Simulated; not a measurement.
# Optical spectrum of CaH2S2 (model structure), level by level

How far do the settings move the optical read-outs of CaH2S2 (model structure)? The cell was made here by substitution or stacking, whether or not such a phase is known.

Main program and level: unnamed code; DFT, PBE, plane-wave PAW, default files, scalar-relativistic, independent-particle optical response without local fields.

## (1) The starting structure

The cell holds 5 atoms: 1 Ca, 2 S and 2 H. Cell: a = 4.270 Å, b = 4.270 Å, c = 33.814 Å, α = 90.0°, β = 90.0°, γ = 120.0°. All O replaced by S in a single layer of CaH2O2. Vacuum lies along c. The height across the vacuum is the one that the program set for its solve, not the one typed.

As a file:

```cif
data_structure
_symmetry_space_group_name_H-M 'P 1'
_symmetry_Int_Tables_number 1
_cell_length_a 4.2699
_cell_length_b 4.2699
_cell_length_c 33.8145
_cell_angle_alpha 90.000
_cell_angle_beta 90.000
_cell_angle_gamma 120.000
_cell_volume 533.92
loop_
_atom_site_label
_atom_site_type_symbol
_atom_site_fract_x
_atom_site_fract_y
_atom_site_fract_z
_atom_site_occupancy
Ca1 Ca 0.66667 0.33333 0.29882 1
S2 S 0.00000 0.00000 0.33927 1
S3 S 0.33333 0.66667 0.25837 1
H4 H 0.00000 0.00000 0.37286 1
H5 H 0.33333 0.66667 0.22478 1
```

## (2) Relaxation

Spectra hang on bond lengths, so the cell is first brought to its minimum.

This step: DFT, PBE, plane-wave PAW, default files, scalar-relativistic, relaxation.

Input file input.yaml:

```yaml
crystal:
  lattice:
    - [4.26994, 0.0, 0.0]
    - [-2.13497, 3.69787651, 0.0]
    - [0.0, 0.0, 20.208727]
  atoms:
    - { symbol: Ca, position: [0.66666667, 0.33333333, 0.5] }
    - { symbol: S, position: [0.0, 0.0, 0.56768318] }
    - { symbol: S, position: [0.33333333, 0.66666667, 0.43231682] }
    - { symbol: H, position: [0.0, 0.0, 0.62388825] }
    - { symbol: H, position: [0.33333333, 0.66666667, 0.37611175] }
  periodic: [true, true, false]
kpoints:
  mp_grid: { grid: [7, 7, 1] }
scf:
  occupations: { method: fermi_dirac, width: 0.05 }
hamiltonian:
  xc: pbe
  pseudopotentials: { kind: paw }
output:
  forces: true
  stress: true
relax:
  f_tol: 0.02
  max_steps: 50
  cell: {}
```

The run is started by

```bash
$ dft run input.yaml --threads 4 --pin off --max-ram 8192MiB --backend cpu --events-out ev --progress --plain --runs-dir out
```

Numbers of over 12 decimals in the logs are rounded to 6 here.

The log of the run:

```text
[...]
cell:  # Å, volume = 570.0869 Å³
    - [4.412186, 0.0, 0]
    - [-2.206093, 3.821065, 0]
    - [0, 0, 33.814495291031]
  atoms:
    - { symbol: Ca, position: [0.666667, 0.333333, 0.298818] }
    - { symbol: S, position: [4.440892102636529e-17, 2.812565012122812e-17, 0.337599] }
    - { symbol: S, position: [0.333333, 0.666667, 0.260036] }
    - { symbol: H, position: [4.440892102636529e-17, 2.812565012122812e-17, 0.377511] }
    - { symbol: H, position: [0.333333, 0.666667, 0.220124] }
[key lines of the parts left out:]
SCF converged after 6 iterations
Free energy (F): -3657.255566 eV
Fermi energy:    -3.262806 eV
P = ½ c Tr σ = 0.0032 N/m
```

It took 15 s on 4 threads of Intel Xeon Platinum 8488C (Sapphire Rapids), shared host; peak memory 0.8 GiB; 49 s of CPU time.

With the open boundary the program solves in a cell lengthened to 33.8 Å along the normal; volumes below are of that cell.

Relaxation path:

```
step  energy less that of the first step (eV)  largest force component (eV/Å)  volume (Å³)
   1                                   0.0000                          9.5567       533.92
   2                                  -1.3560                          3.6564       546.45
   3                                  -1.6014                          1.0996       563.01
   4                                  -1.7098                          0.1706       563.74
   5                                  -1.7113                          0.0265       566.29
   6                                  -1.7114                          0.0230       568.31
   7                                  -1.7114                          0.0214       569.40
   8                                  -1.7114                          0.0060       570.09
  9*                                  -1.7138                          0.0076       570.09
```

Relaxation steps marked * repeat the geometry before them on a plane-wave basis chosen anew for their cell, so energy and pressure can jump there.

The run keeps the 12 symmetry operations that it works with, so distortions that break them were not tested.

```csv
cell as run,before,after,change
a (Å),4.270,4.412,+3.3 %
b (Å),4.270,4.412,+3.3 %
```

The atoms that moved most (Å, along periodic axes as changes of fractional coordinates times the final cell, across vacuum about the mean position):

| atom | dx | dy | dz | length |
| --- | --- | --- | --- | --- |
| H5 | 0.000 | 0.000 | -0.157 | 0.157 |
| H4 | 0.000 | 0.000 | 0.157 | 0.157 |
| S2 | 0.000 | 0.000 | -0.056 | 0.056 |
| S3 | 0.000 | 0.000 | 0.056 | 0.056 |

Final coordinates:

```xyz
5
Lattice="4.4122 0.0000 0.0000 -2.2061 3.8211 0.0000 0.0000 0.0000 33.8145" Properties=species:S:1:pos:R:3
Ca    2.2061    1.2737   10.1044
S     0.0000    0.0000   11.4157
S     0.0000    2.5474    8.7930
H     0.0000    0.0000   12.7653
H     0.0000    2.5474    7.4434
```

The relaxation ends with a largest force component of 0.0076 eV/Å.

## (3) Spectrum

With the density converged, the vertical transitions are summed over the zone.

This step: DFT, PBE, plane-wave PAW, default files, scalar-relativistic, independent-particle optical response without local fields.

Input file input.yaml:

```yaml
crystal:
  lattice:
    - [4.4121855135, 0.0, 0.0]
    - [-2.2060927567, 3.8210647409, 0.0]
    - [0.0, 0.0, 20.32]
  atoms:
    - { symbol: Ca, position: [0.6666666667, 0.3333333333, 0.5] }
    - { symbol: S, position: [0.0, 0.0, 0.5645356852] }
    - { symbol: S, position: [0.3333333333, 0.6666666667, 0.4354643148] }
    - { symbol: H, position: [0.0, 0.0, 0.6309532727] }
    - { symbol: H, position: [0.3333333333, 0.6666666667, 0.3690467273] }
kpoints:
  mp_grid: { grid: [7, 7, 1] }
scf:
  occupations: { method: fixed }
hamiltonian:
  xc: pbe
  pseudopotentials: { kind: paw }
output:
  optics:
    e_range: [0, 12]
    de: 0.05
    sigma: 0.15
    nscf_kmesh: { grid: [12, 12, 1] }
    bands: { spectra_wanted_up_to: 12 }
```

The log of the run:

```text
[...]
Crystal: 5 atoms, lattice volume = 342.580 Å³
Basis set: ecut = 420 eV, 6757 PW (Γ)
Bands: 17, of which v1, the nominal top of the filled ones, is band 12 counted from 1 (11 counted from 0)
[...]
k-points: 8 of 49
[...]
SCF 1 converged in 9 iterations: F = -3657.255632 eV  dr2 = 2.36e-12
[...]
SCF converged after 9 iterations
Free energy (F): -3657.255632 eV
[...]
Fermi energy:    -3.077648 eV
[...]
(head of the table of spectra)
# eps_inf(xx yy zz) = 1.798086 1.798086 1.765080
# eps_inf_bands = all
# eps_inf_summed_bands(xx yy zz) = 1.787805 1.787805 1.759207
# eps_inf_completed(xx yy zz) = 1.798086 1.798086 1.765080
# k_sum = mesh_cells
# eps2_relative_error = 0.0004
# eps_inf_relative_error = 0.0045
# f_sum_n_eff(xx yy zz) = 17.643132 17.643132 18.527235 of n_electrons = 24.000000
# f_sum_n_eff_momentum_only(xx yy zz) = 20.018307 20.018307 21.362218
# n_bands = 57
# n_bands_set_by = photon_energy
# valid_up_to_ev = 15.659667
# evaluated_top_ev = 57.500000
# all_electron_strengths = true
# band_completion = completed
# lanczos_steps = 7
# wanted_up_to_ev = 12.000000
# change_inside_cells = 0.0002 (estimated)
```

Wall time 21 s (4 threads); peak memory 1.4 GiB; 77 s of CPU time.

Numbers from this step:

- static polarisability along x: 1.291 Å
- onset (0.5 % absorbance, or the direct gap if higher): 3.851 eV
- strongest absorbance peak: 6.993 eV
- peak absorbance: 11.66 %
- least direct gap on the mesh: 3.849 eV
- bands summed: 57
- spectra valid up to: 15.66 eV
- program's estimate of the k-sum error in Im epsilon: 0.04 %
- electrons in the f-sum: 17.64

The absorbance of the free sheet, E ∥ x or y has structure finer than the step of the table below, so its rows give means over 0.5 eV, whole bins alone (the curve runs from 0 to 12 eV). Peaks (eV: height): 5.75: 8.80, 7.00: 11.7, 7.55: 9.87, 9.45: 8.79.

Absorbance of the free sheet, E ∥ x or y against photon energy; means over each step:

photon energy (eV), absorbance of the free sheet, E ∥ x or y (%) and a bar:
```
      3.0        0.0 
      3.5        0.0 
      4.0        0.7 ##
      4.5        4.1 ############
      5.0        6.2 ##################
      5.5        7.0 ####################
      6.0        6.0 #################
      6.5        7.1 ####################
      7.0       10.5 ##############################
      7.5        8.9 #########################
      8.0        7.9 #######################
      8.5        6.2 ##################
      9.0        6.0 #################
      9.5        8.2 #######################
     10.0        6.5 ###################
     10.5        6.3 ##################
     11.0        5.8 #################
     11.5        5.1 ###############
```

## (4) Spin-orbit coupling

Spin-orbit coupling splits p, d and f bands, most on heavy atoms, and doubles the states to solve for.

This step: DFT, PBE, plane-wave PAW, default files, with spin-orbit coupling, independent-particle optical response without local fields.

input.yaml, as its differences from that of step 3:

```diff
@@ -17,3 +17,6 @@
   xc: pbe
-  pseudopotentials: { kind: paw }
+  pseudopotentials: { kind: paw_fr }
+magnetization:
+  noncollinear: true
+  spin_orbit: true
 output:
```

The log of the run:

```text
[...]
Crystal: 5 atoms, lattice volume = 342.580 Å³
Basis set: ecut = 420 eV, 6757 PW (Γ)
Bands: 34, of which v1, the nominal top of the filled ones, is band 24 counted from 1 (23 counted from 0)
[...]
k-points: 8 of 49
[...]
SCF 1 converged in 11 iterations: F = -3657.304455 eV  dr2 = 4.18e-13
[...]
SCF converged after 11 iterations
Magnetization: |M| = 0.0000 μB,  M = (+0.0000, +0.0000, +0.0000) μB
[...]
Free energy (F): -3657.304455 eV
[...]
Fermi energy:    -3.047662 eV
[...]
(head of the table of spectra)
# eps_inf(xx yy zz) = 1.798088 1.798088 1.765126
# eps_inf_bands = all
# eps_inf_summed_bands(xx yy zz) = 1.787526 1.787526 1.759075
# eps_inf_completed(xx yy zz) = 1.798088 1.798088 1.765126
# k_sum = mesh_cells
# eps2_relative_error = 0.0004
# eps_inf_relative_error = 0.0042
# f_sum_n_eff(xx yy zz) = 17.615213 17.615213 18.511675 of n_electrons = 24.000000
# f_sum_n_eff_momentum_only(xx yy zz) = 19.974630 19.974630 21.339220
# n_bands = 113
# n_bands_set_by = photon_energy
# valid_up_to_ev = 15.629661
# evaluated_top_ev = 57.500000
# all_electron_strengths = true
# band_completion = completed
# lanczos_steps = 8
# wanted_up_to_ev = 12.000000
# change_inside_cells = 0.0002 (estimated)
```

Run time: 2.5 min. Hardware: 4 threads; peak memory 2.4 GiB.

Read-outs, printed or worked out from the files:

```
onset (0.5 % absorbance, or the direct gap if higher) : 3.852 eV
least direct gap on the mesh                          : 3.819 eV
bands summed                                          : 113
spectra valid up to                                   : 15.63 eV
electrons in the f-sum                                : 17.62
```

The absorbance of the free sheet has structure finer than the step of the table below, so its rows give means over 0.25 eV, whole bins alone (the curve runs from 0 to 12 eV). Peaks (eV: height): base run 5.750: 8.80, 7.000: 11.7, 7.550: 9.87, 9.450: 8.79; spin-orbit coupling 5.750: 8.76, 7.000: 11.7, 7.550: 9.82, 9.450: 8.77.

The runs together. Absorbance of the free sheet against photon energy; means over each step:

| photon energy (eV) | base run (%) | spin-orbit coupling (%) |
| --- | --- | --- |
| 3.25 | 0 | 0 |
| 3.50 | 0.00346 | 0.00428 |
| 3.75 | 0.227 | 0.232 |
| 4.00 | 0.777 | 0.770 |
| 4.25 | 1.14 | 1.16 |
| 4.50 | 4.54 | 4.55 |
| 4.75 | 5.91 | 5.89 |
| 5.00 | 6.28 | 6.28 |
| 5.25 | 6.29 | 6.29 |
| 5.50 | 6.65 | 6.66 |
| 5.75 | 8.22 | 8.20 |
| 6.00 | 5.46 | 5.47 |
| 6.25 | 5.37 | 5.37 |
| 6.50 | 6.66 | 6.67 |
| 6.75 | 9.97 | 9.94 |
| 7.00 | 11.2 | 11.2 |
| 7.25 | 8.63 | 8.64 |
| 7.50 | 9.22 | 9.20 |
| 7.75 | 8.59 | 8.58 |
| 8.00 | 7.65 | 7.67 |
| 8.25 | 8.26 | 8.25 |
| 8.50 | 6.24 | 6.24 |
| 8.75 | 3.89 | 3.90 |
| 9.00 | 5.98 | 5.98 |
| 9.25 | 8.43 | 8.41 |
| 9.50 | 8.52 | 8.52 |
| 9.75 | 6.81 | 6.83 |
| 10.00 | 6.39 | 6.36 |
| 10.25 | 7.20 | 7.20 |
| 10.50 | 6.18 | 6.18 |
| 10.75 | 5.64 | 5.64 |
| 11.00 | 5.87 | 5.87 |
| 11.25 | 5.77 | 5.77 |
| 11.50 | 4.94 | 4.94 |
| 11.75 | 5.49 | 5.48 |

The static polarisability stays at 1.29 Å, the least direct gap goes from 3.85 to 3.82 eV, the onset stays at 3.85 eV and the strongest peak stays at 6.99 eV, at 7.2 times the base run's time.

## (5) Biaxial strain, x +2.0 %, y +2.0 %

How does the response follow a deformation of the cell?

This step: DFT, PBE, plane-wave PAW, default files, scalar-relativistic, independent-particle optical response without local fields.

input.yaml, as its differences from that of step 4:

```diff
@@ -2,4 +2,4 @@
   lattice:
-    - [4.4121855135, 0.0, 0.0]
-    - [-2.2060927567, 3.8210647409, 0.0]
+    - [4.5004292237, 0.0, 0.0]
+    - [-2.2502146119, 3.8974860357, 0.0]
     - [0.0, 0.0, 20.32]
@@ -17,6 +17,3 @@
   xc: pbe
-  pseudopotentials: { kind: paw_fr }
-magnetization:
-  noncollinear: true
-  spin_orbit: true
+  pseudopotentials: { kind: paw }
 output:
@@ -26,3 +23,3 @@
     sigma: 0.15
-    nscf_kmesh: { grid: [12, 12, 1] }
+    nscf_kmesh: { grid: [9, 9, 1] }
     bands: { spectra_wanted_up_to: 12 }
```

The log of the run:

```text
[...]
Crystal: 5 atoms, lattice volume = 356.420 Å³
Basis set: ecut = 420 eV, 6997 PW (Γ)
Bands: 17, of which v1, the nominal top of the filled ones, is band 12 counted from 1 (11 counted from 0)
[...]
k-points: 8 of 49
[...]
SCF 1 converged in 9 iterations: F = -3657.237473 eV  dr2 = 3.74e-12
[...]
SCF converged after 9 iterations
Free energy (F): -3657.237473 eV
[...]
Fermi energy:    -3.209163 eV
[...]
(head of the table of spectra)
# eps_inf(xx yy zz) = 1.781748 1.781748 1.736330
# eps_inf_bands = all
# eps_inf_summed_bands(xx yy zz) = 1.771594 1.771594 1.730641
# eps_inf_completed(xx yy zz) = 1.781748 1.781748 1.736330
# k_sum = mesh_cells
# eps2_relative_error = 0.0009
# eps_inf_relative_error = 0.0042
# f_sum_n_eff(xx yy zz) = 17.634045 17.634045 18.528894 of n_electrons = 24.000000
# f_sum_n_eff_momentum_only(xx yy zz) = 19.998360 19.998360 21.349952
# n_bands = 58
# n_bands_set_by = photon_energy
# valid_up_to_ev = 15.347787
# evaluated_top_ev = 57.550000
# all_electron_strengths = true
# band_completion = completed
# lanczos_steps = 8
# wanted_up_to_ev = 12.000000
# change_inside_cells = 0.0002 (estimated)
```

The job ended after 16 s (4 threads; peak memory 1.3 GiB; 57 s of CPU time).

This step gave:

| Quantity | Value |
| --- | --- |
| static polarisability along x | 1.264 Å |
| onset (0.5 % absorbance, or the direct gap if higher) | 3.864 eV |
| strongest absorbance peak | 6.801 eV |
| peak absorbance | 11.37 % |
| least direct gap on the mesh | 3.864 eV |
| bands summed | 58 |
| spectra valid up to | 15.35 eV |
| program's estimate of the k-sum error in Im epsilon | 0.09 % |
| electrons in the f-sum | 17.63 |

The atoms keep their fractional positions in the strained cell; they aren't relaxed.

The absorbance of the free sheet has structure finer than the step of the table below, so its rows give means over 0.25 eV, whole bins alone (the curve runs from 0 to 12 eV). Peaks (eV: height): base run 5.750: 8.80, 7.000: 11.7, 7.550: 9.87, 9.450: 8.79; biaxial strain, x +2.0 %, y +2.0 % 5.650: 8.72, 6.800: 11.4, 7.400: 10.4, 8.100: 8.24, 9.000: 9.08, 10.050: 7.03, 11.650: 6.11.

The runs together. Absorbance of the free sheet against photon energy; means over each step:

| photon energy (eV) | base run (%) | biaxial strain, x +2.0 %, y +2.0 % (%) |
| --- | --- | --- |
| 3.25 | 0 | 0 |
| 3.50 | 0.00346 | 0.00294 |
| 3.75 | 0.227 | 0.246 |
| 4.00 | 0.777 | 1.01 |
| 4.25 | 1.14 | 1.43 |
| 4.50 | 4.54 | 4.35 |
| 4.75 | 5.91 | 5.62 |
| 5.00 | 6.28 | 6.49 |
| 5.25 | 6.29 | 6.44 |
| 5.50 | 6.65 | 7.53 |
| 5.75 | 8.22 | 7.43 |
| 6.00 | 5.46 | 5.24 |
| 6.25 | 5.37 | 5.70 |
| 6.50 | 6.66 | 8.61 |
| 6.75 | 9.97 | 11.0 |
| 7.00 | 11.2 | 8.99 |
| 7.25 | 8.63 | 8.58 |
| 7.50 | 9.22 | 9.47 |
| 7.75 | 8.59 | 5.59 |
| 8.00 | 7.65 | 7.09 |
| 8.25 | 8.26 | 7.06 |
| 8.50 | 6.24 | 4.19 |
| 8.75 | 3.89 | 5.36 |
| 9.00 | 5.98 | 8.66 |
| 9.25 | 8.43 | 7.43 |
| 9.50 | 8.52 | 6.17 |
| 9.75 | 6.81 | 5.87 |
| 10.00 | 6.39 | 6.71 |
| 10.25 | 7.20 | 5.93 |
| 10.50 | 6.18 | 5.39 |
| 10.75 | 5.64 | 5.61 |
| 11.00 | 5.87 | 5.67 |
| 11.25 | 5.77 | 4.85 |
| 11.50 | 4.94 | 5.36 |
| 11.75 | 5.49 | 5.84 |

The static polarisability goes from 1.29 to 1.26 Å, the least direct gap goes from 3.85 to 3.86 eV, the onset goes from 3.85 to 3.86 eV and the strongest peak goes from 6.99 to 6.80 eV, in 77 % of the base run's time.

## (6) A changed input

In this try the input is made faulty on purpose, to show what that does.

input.yaml, as its differences from that of step 5:

```diff
@@ -2,4 +2,4 @@
   lattice:
-    - [4.5004292237, 0.0, 0.0]
-    - [-2.2502146119, 3.8974860357, 0.0]
+    - [4.4121855135, 0.0, 0.0]
+    - [-2.2060927567, 3.8210647409, 0.0]
     - [0.0, 0.0, 20.32]
@@ -15,2 +15,3 @@
   occupations: { method: fixed }
+  max_iter: 60
 hamiltonian:
@@ -21,5 +22,5 @@
     e_range: [0, 12]
-    de: 0.05
-    sigma: 0.15
-    nscf_kmesh: { grid: [9, 9, 1] }
+    de: 0.5
+    sigma: 0.05
+    nscf_kmesh: { grid: [12, 12, 1] }
     bands: { spectra_wanted_up_to: 12 }
```

The log of the run:

```text
[...]
Crystal: 5 atoms, lattice volume = 342.580 Å³
Basis set: ecut = 420 eV, 6757 PW (Γ)
Bands: 17, of which v1, the nominal top of the filled ones, is band 12 counted from 1 (11 counted from 0)
Symmetry: 12 space group operations
[...]
k-points: 8 of 49
[...]
SCF iter   1: F=—  HF=-3657.257319 eV  |F-HF|=—  |Δ(HF+E_count)|=         —  Δρ=1.57e-3  dr2=2.27e-2  ethr=1.77e-3  ⟨swp⟩=6.5  Hψ=711  notcnv=0  defer=22
[...]
SCF iter   9: F=-3657.255632 eV  HF=-3657.255632 eV  |F-HF|=8.19e-12  |Δ(HF+E_count)|=  1.23e-11  Δρ=2.21e-8  dr2=2.36e-12  ethr=1.00e-12  ⟨swp⟩=18.4  Hψ=1050  notcnv=0
SCF 1 converged in 9 iterations: F = -3657.255632 eV  dr2 = 2.36e-12
[...]
NSCF: frozen V_eff on 19 k-points
[...]
output.optics: what the bands over the 55 summed would add to eps1, eps2 and the energy-loss function is held between a lower and an upper bound (8 Lanczos steps). eps1, eps2 and their loss function (loss_summed_bands) are given on every row as the summed bands alone make them. Along an axis, on a row where the two bounds hold the loss function to about 1 % of the greater of itself and 0.5 % of |1/eps|, its cell (loss_completed) is given, with the completed eps1 and eps2 that it is formed of (a cell that is left empty reads nan in the table and null in the record). The two bounds hold it so along every axis on all 25 rows up to 12.000 eV. [rest of the remark cut]
SCF converged after 9 iterations
Free energy (F): -3657.255632 eV
[...]
Internal energy: -3657.255632 eV  (E = F + TS)
E sigma→0 (E₀):  -3657.255632 eV
Fermi energy:    -3.077648 eV
[...]
--- Band table (eV; the first three rows and the last of 8) ---
  k-point 0: bands = [... 8 lower, -4.1142, -4.1142, -3.0776, -3.0776, 0.7716, 1.3744, 1.3996, 1.6864, ... 1 higher]
  k-point 1: bands = [... 8 lower, -4.1168, -4.0842, -3.4486, -3.1790, 1.0276, 1.3444, 1.5151, 1.6588, ... 1 higher]
  k-point 2: bands = [... 8 lower, -4.3180, -4.0032, -3.9623, -3.4037, 1.0556, 1.5189, 1.8927, 2.1571, ... 1 higher]
  k-point 7: bands = [... 8 lower, -4.7232, -4.2294, -4.1768, -3.6127, 1.5725, 1.6478, 2.1198, 3.1912, ... 1 higher]
```

Elapsed: 18 s, on 4 threads; peak memory 1.3 GiB.

The run finished. A setting was moved off its sound value on purpose, so it serves as a test and not as the result.

The fault put into the input: rows far coarser than the lines (output.optics.de = 0.5 and output.optics.sigma = 0.05).

The base run's input doesn't have this fault.

[end of part 1 of 2]

[Logs are printed without paths, hosts, clocks, repeated set-up lines and the standing remarks that a program may print on its own settings, such as how far it seeks lower states.]

[Hosts, paths, dates, database ids (printed as entryN), source tags and the programs' standing remarks are cut or masked in the printed files.]
